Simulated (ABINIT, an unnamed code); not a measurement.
## Quasiparticle gap of CaF2 (Fluorite) in ABINIT

How does a plane-wave GW calculation on CaF2 (Fluorite) run from the first input to the gap?

Program: ABINIT 10.8.3. Level of theory: PBE and many-body steps on it, plane waves. Results are calculated unless marked as measured.

Report form: the programs' logs are mostly left out.

**1. The structure**

Symmetry: Fm-3m, No. 225, cubic system. Conventional cell: a = 5.462 Å, b = 5.462 Å, c = 5.462 Å, α = 90.00°, β = 90.00°, γ = 90.00°. Ca has 8 F at 2.37 Å nearest. F has 4 Ca at 2.37 Å nearest. Farther neighbours and most contacts between anions are not listed.

The cell and positions come from the Crystallography Open Database and are kept as given unless a step says otherwise.

**2. Ground state**

This step: ABINIT 10.8.3; DFT, PBE, plane waves, norm-conserving pseudopotentials.

The ground-state density comes first.

run.abi

```
acell 3*1.0 Angstrom
rprim 
  -0.000000000000 2.731000000000 2.731000000000
  2.731000000000 0.000000000000 2.731000000000
  2.731000000000 2.731000000000 -0.000000000000
ntypat 2
znucl 20 9
natom 3
typat 1 2 2
xred 
  0.000000000000 0.000000000000 0.000000000000
  0.250000000000 0.250000000000 0.250000000000
  0.750000000000 0.750000000000 0.750000000000
pp_dirpath "pseudos"
pseudos "Ca.upf, F.upf"
ecut 36
ngkpt 6 6 6
nshiftk 1
shiftk 0 0 0
kptopt 1
chksymbreak 0
nband 17
occopt 1
tolvrs 1e-10
nstep 60
prtwf 0
optforces 0
optstress 0
indata_prefix "in"
outdata_prefix "out"
tmpdata_prefix "tmp"
```

On the command line:

```
OMP_NUM_THREADS=1 mpirun -n 4 abinit run.abi > log
```

Elapsed: 22 s, on 4 MPI ranks of Intel Xeon Platinum 8259CL at 2.50GHz (Skylake/Cascade Lake), shared host; peak memory 0.34 GiB.

This step gave:

```yaml
total_energy: -2402.3501 eV
gap: 7.332 eV
k_of_the_valence_top: 0.5, 0.5, 0
k_of_the_conduction_bottom: 0, 0, 0
least_direct_gap: 7.585 eV
```

The gap is indirect, with the least direct gap 0.25 eV higher.

**3. Bands along the symmetry lines**

Levels along a band path, at the cheap level, show where the edges lie and whether the meshes to come will hold them.

run.abi

```
acell 3*1.0 Angstrom
rprim 
  -0.000000000000 2.731000000000 2.731000000000
  2.731000000000 0.000000000000 2.731000000000
  2.731000000000 2.731000000000 -0.000000000000
ntypat 2
znucl 20 9
natom 3
typat 1 2 2
xred 
  0.000000000000 0.000000000000 0.000000000000
  0.250000000000 0.250000000000 0.250000000000
  0.750000000000 0.750000000000 0.750000000000
pp_dirpath "pseudos"
pseudos "Ca.upf, F.upf"
ecut 36
iscf -2
irdden 1
kptopt 0
nkpt 50
kpt 
  0.00000000 0.00000000 0.00000000
  0.06250000 0.00000000 0.06250000
  0.12500000 0.00000000 0.12500000
  0.18750000 0.00000000 0.18750000
  0.25000000 0.00000000 0.25000000
  0.31250000 0.00000000 0.31250000
  0.37500000 0.00000000 0.37500000
  0.43750000 0.00000000 0.43750000
  0.50000000 0.00000000 0.50000000
  0.51562500 0.03125000 0.51562500
  0.53125000 0.06250000 0.53125000
  0.54687500 0.09375000 0.54687500
  0.56250000 0.12500000 0.56250000
  0.57812500 0.15625000 0.57812500
  0.59375000 0.18750000 0.59375000
  0.60937500 0.21875000 0.60937500
  0.62500000 0.25000000 0.62500000
  0.37500000 0.37500000 0.75000000
  0.32812500 0.32812500 0.65625000
  0.28125000 0.28125000 0.56250000
  0.23437500 0.23437500 0.46875000
  0.18750000 0.18750000 0.37500000
  0.14062500 0.14062500 0.28125000
  0.09375000 0.09375000 0.18750000
  0.04687500 0.04687500 0.09375000
  0.00000000 0.00000000 0.00000000
  0.06250000 0.06250000 0.06250000
  0.12500000 0.12500000 0.12500000
  0.18750000 0.18750000 0.18750000
  0.25000000 0.25000000 0.25000000
  0.31250000 0.31250000 0.31250000
  0.37500000 0.37500000 0.37500000
  0.43750000 0.43750000 0.43750000
  0.50000000 0.50000000 0.50000000
  0.50000000 0.46875000 0.53125000
  0.50000000 0.43750000 0.56250000
  0.50000000 0.40625000 0.59375000
  0.50000000 0.37500000 0.62500000
  0.50000000 0.34375000 0.65625000
  0.50000000 0.31250000 0.68750000
  0.50000000 0.28125000 0.71875000
  0.50000000 0.25000000 0.75000000
  0.50000000 0.21875000 0.71875000
  0.50000000 0.18750000 0.68750000
  0.50000000 0.15625000 0.65625000
  0.50000000 0.12500000 0.62500000
  0.50000000 0.09375000 0.59375000
  0.50000000 0.06250000 0.56250000
  0.50000000 0.03125000 0.53125000
  0.50000000 0.00000000 0.50000000
istwfk *1
nband 19
nbdbuf 2
tolwfr 1e-08
nstep 40
prtwf 0
prtvol 0
indata_prefix "in"
outdata_prefix "out"
tmpdata_prefix "tmp"
```

Elapsed: 28 s, on 4 MPI ranks; peak memory 0.31 GiB; 1.9 min of CPU time.

This step gave:

* gap: 7.332 eV
* k of the valence top: 0.5, 0, 0.5
* k of the conduction bottom: 0, 0, 0
* least direct gap: 7.585 eV

The gap is 7.332 eV, as in the run before at this level.

The electronic bands at the labelled points (eV, zero at the top of the highest filled band):

```tsv
point	band 9	band 10	band 11	band 12	band 13	band 14	band 15	band 16
Γ	-2.09	-0.25	-0.25	-0.25	7.33	9.19	9.19	11.23
halfway	-1.60	-1.13	-0.25	-0.25	8.63	9.51	9.61	10.51
X	-1.64	-0.36	-0.36	0.00	8.14	9.54	10.10	10.88
halfway	-1.60	-0.43	-0.38	-0.02	8.22	9.59	10.02	10.67
U	-1.49	-0.64	-0.44	-0.10	8.40	9.73	9.83	10.36
jump to K	-1.49	-0.64	-0.44	-0.10	8.40	9.73	9.83	10.36
halfway	-1.33	-1.17	-0.80	-0.22	8.82	9.29	9.58	10.57
Γ	-2.09	-0.25	-0.25	-0.25	7.33	9.19	9.19	11.23
halfway	-1.67	-0.81	-0.50	-0.50	8.63	9.30	9.30	10.85
L	-1.28	-1.23	-0.83	-0.83	9.40	9.40	9.77	10.77
halfway	-1.26	-0.96	-0.49	-0.42	8.75	9.58	9.88	10.33
W	-1.03	-1.03	-0.27	-0.09	8.47	9.76	9.95	9.95
halfway	-1.47	-0.56	-0.32	-0.04	8.29	9.64	9.95	10.48
X	-1.64	-0.36	-0.36	0.00	8.14	9.54	10.10	10.88
```

**4. Empty states on the mesh, 6×6×6 mesh, 385 bands**

The sums over transitions need many empty states on a uniform mesh; this step solves for them.

run.abi

```
acell 3*1.0 Angstrom
rprim 
  -0.000000000000 2.731000000000 2.731000000000
  2.731000000000 0.000000000000 2.731000000000
  2.731000000000 2.731000000000 -0.000000000000
ntypat 2
znucl 20 9
natom 3
typat 1 2 2
xred 
  0.000000000000 0.000000000000 0.000000000000
  0.250000000000 0.250000000000 0.250000000000
  0.750000000000 0.750000000000 0.750000000000
pp_dirpath "pseudos"
pseudos "Ca.upf, F.upf"
ecut 36
ngkpt 6 6 6
nshiftk 1
shiftk 0 0 0
kptopt 1
chksymbreak 0
irdden 1
istwfk *1
nband 385
prtvol 0
optdriver 6
gwr_task "HDIAGO"
paral_kgb 0
occopt 1
indata_prefix "in"
outdata_prefix "out"
tmpdata_prefix "tmp"
```

Run time: 2 min. Hardware: 4 MPI ranks; peak memory 2 GiB.

This step gave:

| Quantity | Value |
| --- | --- |
| gap | 7.332 eV |
| k of the valence top | 0.5, 0.5, 0 |
| k of the conduction bottom | 0, 0, 0 |
| least direct gap | 7.585 eV |
| k points computed | 16 |
| lowest point of the top converged band, above the valence top | 240.7299 eV |

On this mesh the gap is 7.332 eV.

**5. Screening, 6×6×6 mesh, 161 bands, screening to 212.2 eV**

The RPA dielectric matrix is built and inverted for each q.

This step: RPA screening on PBE, plane waves, norm-conserving pseudopotentials.

Changes to run.abi since step 4:

```diff
@@ -21,10 +21,11 @@
 chksymbreak 0
-irdden 1
 istwfk *1
-nband 385
-prtvol 0
-optdriver 6
-gwr_task "HDIAGO"
-paral_kgb 0
 occopt 1
+irdwfk 1
+optdriver 3
+nband 161
+ecuteps 7.8
+inclvkb 2
+awtr 1
+symchi 1
 indata_prefix "in"
```

The job ended after 11 min (4 MPI ranks; peak memory 2 GiB; 46 min of CPU time).

Numbers from this step:

```
ε∞ with local fields, on this mesh, along the program's q direction : 2.179
the same without local fields                                       : 2.365
plasma frequency                                                    : 28.50 eV
plane waves in the screening matrix                                 : 283
```

Local fields lower ε∞ by 8 %.

**6. Self-energy, 6×6×6 mesh, 161 bands, screening to 212.2 eV**

The self-energy is evaluated for the states that the input lists, and the levels follow from it, in one-shot runs by the linearised quasiparticle equation.

This step: G0W0 on PBE, plane waves, norm-conserving pseudopotentials.

Changes to run.abi since step 5:

```diff
@@ -24,8 +24,17 @@
 irdwfk 1
-optdriver 3
+optdriver 4
 nband 161
+gwcalctyp 0
+ecutsigx 36
+symsigma 1
+nkptgw 2
+kptgw 
+  0.5000000000 0.5000000000 0.0000000000
+  0.0000000000 0.0000000000 0.0000000000
+bdgw 
+  10 14
+  10 15
 ecuteps 7.8
-inclvkb 2
-awtr 1
-symchi 1
+irdscr 1
+ppmodel 1
 indata_prefix "in"
```

Run time: 75 s. Hardware: 4 MPI ranks; peak memory 2 GiB.

This step gave:

```yaml
g0w0_gap_on_the_points_computed: 10.34 eV
starting_gap_on_the_mesh: 7.332 eV
k_of_the_valence_top: 0.5, 0.5, 0
k_of_the_conduction_bottom: 0, 0, 0
z_at_the_valence_top: 0.813
z_at_the_conduction_bottom: 0.89
least_direct_g0w0_gap_on_the_computed_points: 10.66 eV
```

The gap on the mesh goes from 7.33 eV to 10.34 eV, a correction of +3.01 eV.

Limits: finite bands, cutoff and mesh. v1 is the top filled band, c1 the lowest empty one. Levels before and after the correction, in eV, zero at the valence-band top of each column:

```tsv
	conduction bottom	valence top
Kohn-Sham	7.33	0.00
G0W0	10.34	0.00
```

```tsv
	level	energy (eV)
Kohn-Sham	(0.5 0.5 0) v3-v2	-0.358
Kohn-Sham	(0.5 0.5 0) v1	0.000
Kohn-Sham	(0.5 0.5 0) c1	8.145
Kohn-Sham	(0.5 0.5 0) c2	9.541
Kohn-Sham	Γ v3-v1	-0.253
Kohn-Sham	Γ c1	7.332
Kohn-Sham	Γ c2-c3	9.190
G0W0	(0.5 0.5 0) v3-v2	-0.411
G0W0	(0.5 0.5 0) v1	0.000
G0W0	(0.5 0.5 0) c1	12.500
G0W0	(0.5 0.5 0) c2	14.703
G0W0	Γ v3-v1	-0.320
G0W0	Γ c1	10.341
G0W0	Γ c2-c3	14.319
```

**7. Where the time went**

Times are wall times on 4 MPI ranks of Intel Xeon Platinum 8259CL at 2.50GHz (Skylake/Cascade Lake), shared host, good to a factor of about two.

```tsv
step	time	share	memory (GiB)
ground state	22 s	2 %	0.34
bands along the symmetry lines	28 s	3 %	0.31
empty states on the mesh	2 min	13 %	2.0
screening	11 min	73 %	2.0
self-energy	75 s	8 %	2
```

**8. What came out**

```yaml
pbe_gap: 7.33 eV, indirect
g0w0_gap_on_the_mesh: 10.34 eV
gw_settings: 6×6×6 mesh, 161 bands, screening to 212.2 eV, Godby-Needs plasmon pole
known_limits: not at the basis limit
```

What this shows: G0W0 moves the gap on the mesh from 7.33 eV to 10.34 eV (+3.01 eV), with Z of 0.81 and 0.89 at the edges. Local fields lower the RPA ε∞ on this mesh from 2.37 to 2.18. Only 2 of the mesh's irreducible points were corrected, so a valley elsewhere could overtake. The dearest step here is «screening». Bands and cutoff are finite, so the gap is not at the basis limit. The miss can reach some tenths of an eV and take either sign; the mesh is an error of its own. In the G0W0 run levels were corrected at 2 k points alone, so a gap called «on the mesh» is the least over those, and an edge elsewhere would be missed.

[Paths, hosts, dates, memory and timing lines, banners, echoed tables and standing remarks are left out of the program output.]

[Logs are printed without paths, hosts, clocks, repeated set-up lines and the standing remarks that a program may print on its own settings, such as how far it seeks lower states.]

[Runs of the session that timed out or met a known fault of the program may be left out.]

[Hosts, paths, dates, database ids (printed as entryN), source tags and the programs' standing remarks are cut or masked in the printed files.]

[G0W0 gaps are taken among the corrected bands and points alone; a level outside them can change the order at an edge.]

[Where the unnamed code stands beside ABINIT at settings called matched, ABINIT's density can come from a denser mesh and the files from another edition; pairs whose starting gaps differed by over 0.03 eV were left out, so agreement reads better than it is.]
